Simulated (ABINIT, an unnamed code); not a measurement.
**CaF2 (Fluorite): bands and cutoff in G0W0 with ABINIT**

Aim: raise bands and screening cutoff together for CaF2 (Fluorite) and follow gap and time.

Calculated with ABINIT 10.8.3; PBE and many-body steps on it, plane waves.

## (1) Set-up

It takes space group Fm-3m (No. 225, cubic). The conventional cell has a = 5.462 Å, b = 5.462 Å, c = 5.462 Å, α = 90.00°, β = 90.00°, γ = 90.00°. Nearest to Ca lie 8 F at 2.37 Å. F has 4 Ca at 2.37 Å nearest. Farther neighbours and most contacts between anions are not listed.

The cell and positions come from the Crystallography Open Database and are kept as given unless a step says otherwise.

## (2) Empty states on the mesh, 6×6×6 mesh, 385 bands

This step: ABINIT 10.8.3; DFT, PBE, plane waves, norm-conserving pseudopotentials.

The sums over transitions need many empty states on a uniform mesh; this step solves for them.

The input, run.abi:

```
acell 3*1.0 Angstrom
rprim 
  -0.000000000000 2.731000000000 2.731000000000
  2.731000000000 0.000000000000 2.731000000000
  2.731000000000 2.731000000000 -0.000000000000
ntypat 2
znucl 20 9
natom 3
typat 1 2 2
xred 
  0.000000000000 0.000000000000 0.000000000000
  0.250000000000 0.250000000000 0.250000000000
  0.750000000000 0.750000000000 0.750000000000
pp_dirpath "pseudos"
pseudos "Ca.upf, F.upf"
ecut 36
ngkpt 6 6 6
nshiftk 1
shiftk 0 0 0
kptopt 1
chksymbreak 0
irdden 1
istwfk *1
nband 385
prtvol 0
optdriver 6
gwr_task "HDIAGO"
paral_kgb 0
occopt 1
indata_prefix "in"
outdata_prefix "out"
tmpdata_prefix "tmp"
```

On the command line:

```
$ OMP_NUM_THREADS=1 mpirun -n 4 abinit run.abi > log
```

Output:

```text
.Version 10.8.3 of ABINIT. v10.8.2 released Aug 2026.

 Symmetries : space group Fm -3 m (#225); Bravais cF (face-center cubic)
[... echo of the input left out ...]
== DATASET  1 ==================================================================
-   mpi_nproc: 4, omp_nthreads: 1 (-1 if OMP is not activated)

--- !DatasetInfo
iteration_state: {dtset: 1, }
dimensions: {natom: 3, nkpt: 16, mband: 385, nsppol: 1, nspinor: 1, nspden: 1, mpw: 2874, }
cutoff_energies: {ecut:  36.0, pawecutdg:  -1.0, }
[...]
Indirect band gap semiconductor
 Fundamental gap:     7.332 (eV)
   VBM:     1.210 (eV) at k: [ 5.0000E-01,  5.0000E-01,  0.0000E+00]
   CBM:     8.542 (eV) at k: [ 0.0000E+00,  0.0000E+00,  0.0000E+00]
 Direct gap:         7.585 (eV) at k: [ 0.0000E+00,  0.0000E+00,  0.0000E+00]

== END DATASET(S) ==============================================================
================================================================================

 -outvars: echo values of variables after computation  --------
           etotal      0.0000000000E+00
            nband         385
             nkpt          16
          spgroup         225
 [... the other variables as echoed above ...]

 Calculation completed.
```

The job ended after 66 s (4 MPI ranks of Intel Xeon 6975P-C (Granite Rapids), shared host; peak memory 2 GiB).

Numbers from this step:

| Quantity | Value |
| --- | --- |
| gap | 7.332 eV |
| k of the valence top | 0.5, 0.5, 0 |
| k of the conduction bottom | 0, 0, 0 |
| least direct gap | 7.585 eV |
| k points computed | 16 |
| lowest point of the top converged band, above the valence top | 240.7299 eV |

On this mesh the gap is 7.332 eV.

The density comes from a self-consistent run that is not shown.

## (3) Screening, 6×6×6 mesh, 57 bands, screening to 114.3 eV

The RPA dielectric matrix is built and inverted for each q.

This step: RPA screening on PBE, plane waves, norm-conserving pseudopotentials.

run.abi, as its differences from that of step 2:

```diff
@@ -21,10 +21,11 @@
 chksymbreak 0
-irdden 1
 istwfk *1
-nband 385
-prtvol 0
-optdriver 6
-gwr_task "HDIAGO"
-paral_kgb 0
 occopt 1
+irdwfk 1
+optdriver 3
+nband 57
+ecuteps 4.2
+inclvkb 2
+awtr 1
+symchi 1
 indata_prefix "in"
```

Output:

```text
.Version 10.8.3 of ABINIT. v10.8.2 released Aug 2026.

 Symmetries : space group Fm -3 m (#225); Bravais cF (face-center cubic)
[... echo of the input left out ...]
== DATASET  1 ==================================================================
-   mpi_nproc: 4, omp_nthreads: 1 (-1 if OMP is not activated)

--- !DatasetInfo
iteration_state: {dtset: 1, }
dimensions: {natom: 3, nkpt: 16, mband: 57, nsppol: 1, nspinor: 1, nspden: 1, mpw: 2874, }
cutoff_energies: {ecut:  36.0, pawecutdg:  -1.0, }
electrons: {nelect:   2.40000000E+01, charge:   0.00000000E+00, occopt:   1.00000000E+00, tsmear:   1.00000000E-02, }

 SCREENING: Calculation of the susceptibility and dielectric matrices

 Based on a program developped by R.W. Godby, V. Olevano, G. Onida, and L. Reining.
 Incorporated in ABINIT by V. Olevano, G.-M. Rignanese, and M. Torrent.
.Using double precision arithmetic ; gwpc =  8

[... cell and pseudopotentials left out ...]
--------------------------------------------------------------------------------

 ==== K-mesh for the wavefunctions ====
 Number of points in the irreducible wedge :    16
[... list of points left out ...]
 Together with 48 symmetry operations and time-reversal symmetry
 yields   216 points in the full Brillouin Zone.

 ==== Q-mesh for the screening function ====
 Number of points in the irreducible wedge :    16
[... list of points left out ...]
 Together with 48 symmetry operations and time-reversal symmetry
 yields   216 points in the full Brillouin Zone.

 setmesh: FFT mesh size selected  =    25x   25x   25
          total number of points  =        15625

 vcoul_init : cutoff-mode = AUXILIARY_FUNCTION
 q-points for optical limit:   1
     1)      0.000010    0.000020    0.000030

- screening: taking advantage of time-reversal symmetry
- Maximum band index for partially occupied states nbvw = 12
- Remaining bands to be divided among processors   nbcw = 45
- Number of bands treated by each node ~11

 Number of electrons calculated from density =   24.0000; Expected =   24.0000
 average of density, n =  0.087301
 r_s =    1.3984
 omega_plasma =   28.5013 [eV]

 calculating chi0 at frequencies [eV] :
  1    0.000000E+00    0.000000E+00
  2    0.000000E+00    2.850135E+01

--------------------------------------------------------------------------------
  q-point number  1        q = ( 0.000000, 0.000000, 0.000000) [r.l.u.]
--------------------------------------------------------------------------------
[... chi0 elements left out ...]
 For q-point:  0.000010 0.000020 0.000030
  dielectric constant =   2.1759
  dielectric constant without local fields =   2.3440

  Average fulfillment of the sum rule on Im[epsilon] for q-point    1 :     44.40  [%]
[... wings left out ...]
  q-point number  2        q = ( 0.166667, 0.000000, 0.000000) [r.l.u.]
--------------------------------------------------------------------------------
[... chi0 elements left out ...]
  Average fulfillment of the sum rule on Im[epsilon] for q-point    2 :     62.35  [%]

 [... 14 further q-points ...]
```

Run time: 40 s. Hardware: 4 MPI ranks; peak memory 0.83 GiB.

This step gave:

```yaml
eps_infinity_with_local_fields_on_this_mesh_along_the_program_s_q_direction: 2.176
the_same_without_local_fields: 2.344
plasma_frequency: 28.50 eV
plane_waves_in_the_screening_matrix: 113
```

Local fields lower ε∞ by 7 %.

## (4) 57 bands, 114.3 eV

The self-energy is evaluated for the states that the input lists, and the levels follow from it, in one-shot runs by the linearised quasiparticle equation.

This step: G0W0 on PBE, plane waves, norm-conserving pseudopotentials.

run.abi, as its differences from that of step 3:

```diff
@@ -24,8 +24,17 @@
 irdwfk 1
-optdriver 3
+optdriver 4
 nband 57
+gwcalctyp 0
+ecutsigx 36
+symsigma 1
+nkptgw 2
+kptgw 
+  0.5000000000 0.5000000000 0.0000000000
+  0.0000000000 0.0000000000 0.0000000000
+bdgw 
+  10 14
+  10 15
 ecuteps 4.2
-inclvkb 2
-awtr 1
-symchi 1
+irdscr 1
+ppmodel 1
 indata_prefix "in"
```

Output:

```text
.Version 10.8.3 of ABINIT. v10.8.2 released Aug 2026.

 Symmetries : space group Fm -3 m (#225); Bravais cF (face-center cubic)
[... echo of the input left out ...]
== DATASET  1 ==================================================================
-   mpi_nproc: 4, omp_nthreads: 1 (-1 if OMP is not activated)

--- !DatasetInfo
iteration_state: {dtset: 1, }
dimensions: {natom: 3, nkpt: 16, mband: 57, nsppol: 1, nspinor: 1, nspden: 1, mpw: 2874, }
cutoff_energies: {ecut:  36.0, pawecutdg:  -1.0, }
electrons: {nelect:   2.40000000E+01, charge:   0.00000000E+00, occopt:   1.00000000E+00, tsmear:   1.00000000E-02, }

 SIGMA: Calculation of the GW corrections

 Based on a program developped by R.W. Godby, V. Olevano, G. Onida, and L. Reining.
 Incorporated in ABINIT by V. Olevano, G.-M. Rignanese, and M. Torrent.
.Using double precision arithmetic ; gwpc =  8

[... cell and pseudopotentials left out ...]
--------------------------------------------------------------------------------

 ==== K-mesh for the wavefunctions ====
 Number of points in the irreducible wedge :    16
[... list of points left out ...]
 Together with 48 symmetry operations and time-reversal symmetry
 yields   216 points in the full Brillouin Zone.

 ==== Q-mesh for screening function ====
 Number of points in the irreducible wedge :    16
[... list of points left out ...]
 Together with 48 symmetry operations and time-reversal symmetry
 yields   216 points in the full Brillouin Zone.

 vcoul_init : cutoff-mode = AUXILIARY_FUNCTION
 q-points for optical limit:   1
     1)      0.000010    0.000020    0.000030
 setmesh: FFT mesh size selected  =    40x   40x   40
          total number of points  =        64000

 Number of electrons calculated from density =   24.0000; Expected =   24.0000
 average of density, n =  0.087301
 r_s =    1.3984
 omega_plasma =   28.5013 [eV]

 === KS Band Gaps ===
  >>>> For spin  1
   Minimum direct gap =   7.5850 [eV], located at k-point      :   0.0000  0.0000  0.0000
   Fundamental gap    =   7.3322 [eV], Top of valence bands at :   0.5000  0.5000  0.0000
                                       Bottom of conduction at :   0.0000  0.0000  0.0000
 SIGMA fundamental parameters:
 PLASMON POLE MODEL  1
 number of plane-waves for SigmaX                 2741
 number of plane-waves for SigmaC and W            113
 number of plane-waves for wavefunctions          2741
 number of bands                                    57
 number of independent spin polarizations            1
 number of spinorial components                      1
 number of k-points in IBZ                          16
 number of q-points in IBZ                          16
 number of symmetry operations                      48
 number of k-points in BZ                          216
 number of q-points in BZ                          216
 number of frequencies for dSigma/dE                 9
 frequency step for dSigma/dE [eV]                0.25
 number of omega for Sigma on real axis              0
 max omega for Sigma on real axis  [eV]           0.00
 zcut for avoiding poles [eV]                     0.10

 EPSILON^-1 parameters (SCR file):
 dimension of the eps^-1 matrix on file            113
 dimension of the eps^-1 matrix used               113
 number of plane-waves for wavefunctions          2741
 number of bands                                    57
 number of q-points in IBZ                          16
 number of frequencies                               2
 number of real frequencies                          1
 number of imag frequencies                          1

 matrix elements of self-energy operator (all in [eV])

 Perturbative Calculation

--- !SelfEnergy_ee
iteration_state: {dtset: 1, }
kpoint     : [   0.500,    0.500,    0.000, ]
spin       : 1
KS_gap     :    8.145
QP_gap     :   12.651
Delta_QP_KS:    4.506
data: !SigmaeeData |
     Band     E0 <VxcDFT>   SigX SigC(E0)      Z dSigC/dE  Sig(E)    E-E0       E
       10   0.851 -22.573 -30.137   5.158   0.819  -0.221 -24.544  -1.972  -1.120
       11   0.851 -22.573 -30.137   5.158   0.819  -0.221 -24.544  -1.972  -1.120
       12   1.210 -23.182 -30.767   5.243   0.819  -0.221 -25.100  -1.918  -0.708
       13   9.354 -13.312  -7.386  -2.980   0.879  -0.138 -10.723   2.589  11.943
       14  10.751 -15.901  -8.408  -3.416   0.876  -0.142 -12.331   3.571  14.321

--- !SelfEnergy_ee
iteration_state: {dtset: 1, }
kpoint     : [   0.000,    0.000,    0.000, ]
spin       : 1
KS_gap     :    7.585
QP_gap     :   10.605
Delta_QP_KS:    3.021
data: !SigmaeeData |
     Band     E0 <VxcDFT>   SigX SigC(E0)      Z dSigC/dE  Sig(E)    E-E0       E
       10   0.957 -22.744 -30.353   5.186   0.819  -0.221 -24.729  -1.985  -1.029
       11   0.957 -22.744 -30.353   5.186   0.819  -0.221 -24.729  -1.985  -1.029
       12   0.957 -22.744 -30.353   5.186   0.819  -0.221 -24.729  -1.985  -1.029
       13   8.542  -9.286  -5.120  -3.006   0.892  -0.121  -8.251   1.035   9.577
       14  10.399 -14.763  -7.265  -3.513   0.877  -0.140 -11.269   3.494  13.893
       15  10.399 -14.763  -7.265  -3.513   0.877  -0.140 -11.269   3.494  13.893

== END DATASET(S) ==============================================================
================================================================================

 -outvars: echo values of variables after computation  --------
           etotal      0.0000000000E+00
            nband          57
             nkpt          16
          spgroup         225
 [... the other variables as echoed above ...]

 Calculation completed.
```

Wall time 7.2 s (4 MPI ranks); peak memory 0.9 GiB; 28 s of CPU time.

Numbers from this step:

| Item | Value |
| --- | --- |
| G0W0 gap on the points computed | 10.29 eV |
| starting gap on the mesh | 7.332 eV |
| k of the valence top | 0.5, 0.5, 0 |
| k of the conduction bottom | 0, 0, 0 |
| Z at the valence top | 0.819 |
| Z at the conduction bottom | 0.892 |
| least direct G0W0 gap on the computed points | 10.61 eV |

The gap on the mesh goes from 7.33 eV to 10.29 eV, a correction of +2.95 eV.

## (5) Screening, 6×6×6 mesh, 161 bands, screening to 212.2 eV

This step: RPA screening on PBE, plane waves, norm-conserving pseudopotentials.

run.abi, as its differences from that of step 4:

```diff
@@ -24,17 +24,8 @@
 irdwfk 1
-optdriver 4
-nband 57
-gwcalctyp 0
-ecutsigx 36
-symsigma 1
-nkptgw 2
-kptgw 
-  0.5000000000 0.5000000000 0.0000000000
-  0.0000000000 0.0000000000 0.0000000000
-bdgw 
-  10 14
-  10 15
-ecuteps 4.2
-irdscr 1
-ppmodel 1
+optdriver 3
+nband 161
+ecuteps 7.8
+inclvkb 2
+awtr 1
+symchi 1
 indata_prefix "in"
```

Output:

```text
.Version 10.8.3 of ABINIT. v10.8.2 released Aug 2026.

 Symmetries : space group Fm -3 m (#225); Bravais cF (face-center cubic)
[... echo of the input left out ...]
== DATASET  1 ==================================================================
-   mpi_nproc: 4, omp_nthreads: 1 (-1 if OMP is not activated)

--- !DatasetInfo
iteration_state: {dtset: 1, }
dimensions: {natom: 3, nkpt: 16, mband: 161, nsppol: 1, nspinor: 1, nspden: 1, mpw: 2874, }
cutoff_energies: {ecut:  36.0, pawecutdg:  -1.0, }
electrons: {nelect:   2.40000000E+01, charge:   0.00000000E+00, occopt:   1.00000000E+00, tsmear:   1.00000000E-02, }

 SCREENING: Calculation of the susceptibility and dielectric matrices

 Based on a program developped by R.W. Godby, V. Olevano, G. Onida, and L. Reining.
 Incorporated in ABINIT by V. Olevano, G.-M. Rignanese, and M. Torrent.
.Using double precision arithmetic ; gwpc =  8

[... cell and pseudopotentials left out ...]
--------------------------------------------------------------------------------

 ==== K-mesh for the wavefunctions ====
 Number of points in the irreducible wedge :    16
[... list of points left out ...]
 Together with 48 symmetry operations and time-reversal symmetry
 yields   216 points in the full Brillouin Zone.

 ==== Q-mesh for the screening function ====
 Number of points in the irreducible wedge :    16
[... list of points left out ...]
 Together with 48 symmetry operations and time-reversal symmetry
 yields   216 points in the full Brillouin Zone.

 setmesh: FFT mesh size selected  =    30x   30x   30
          total number of points  =        27000

 vcoul_init : cutoff-mode = AUXILIARY_FUNCTION
 q-points for optical limit:   1
     1)      0.000010    0.000020    0.000030

- screening: taking advantage of time-reversal symmetry
- Maximum band index for partially occupied states nbvw = 12
- Remaining bands to be divided among processors   nbcw = 149
- Number of bands treated by each node ~37

 Number of electrons calculated from density =   24.0000; Expected =   24.0000
 average of density, n =  0.087301
 r_s =    1.3984
 omega_plasma =   28.5013 [eV]

 calculating chi0 at frequencies [eV] :
  1    0.000000E+00    0.000000E+00
  2    0.000000E+00    2.850135E+01

--------------------------------------------------------------------------------
  q-point number  1        q = ( 0.000000, 0.000000, 0.000000) [r.l.u.]
--------------------------------------------------------------------------------
[... chi0 elements left out ...]
 For q-point:  0.000010 0.000020 0.000030
  dielectric constant =   2.1787
  dielectric constant without local fields =   2.3653

  Average fulfillment of the sum rule on Im[epsilon] for q-point    1 :     73.10  [%]
[... wings left out ...]
  q-point number  2        q = ( 0.166667, 0.000000, 0.000000) [r.l.u.]
--------------------------------------------------------------------------------
[... chi0 elements left out ...]
  Average fulfillment of the sum rule on Im[epsilon] for q-point    2 :     82.83  [%]

 [... 14 further q-points ...]
```

Run time: 5.5 min. Hardware: 4 MPI ranks; peak memory 2 GiB.

This step gave:

```
ε∞ with local fields, on this mesh, along the program's q direction : 2.179
the same without local fields                                       : 2.365
plasma frequency                                                    : 28.50 eV
plane waves in the screening matrix                                 : 283
```

(Part 1 of 2 ends here.)

[Paths, hosts, dates, memory and timing lines, banners, echoed tables and standing remarks are left out of the program output.]

[Logs are printed without paths, hosts, clocks, repeated set-up lines and the standing remarks that a program may print on its own settings, such as how far it seeks lower states.]

[Runs of the session that timed out or met a known fault of the program may be left out.]

[Hosts, paths, dates, database ids (printed as entryN), source tags and the programs' standing remarks are cut or masked in the printed files.]

[G0W0 gaps are taken among the corrected bands and points alone; a level outside them can change the order at an edge.]

[Where the unnamed code stands beside ABINIT at settings called matched, ABINIT's density can come from a denser mesh and the files from another edition; pairs whose starting gaps differed by over 0.03 eV were left out, so agreement reads better than it is.]
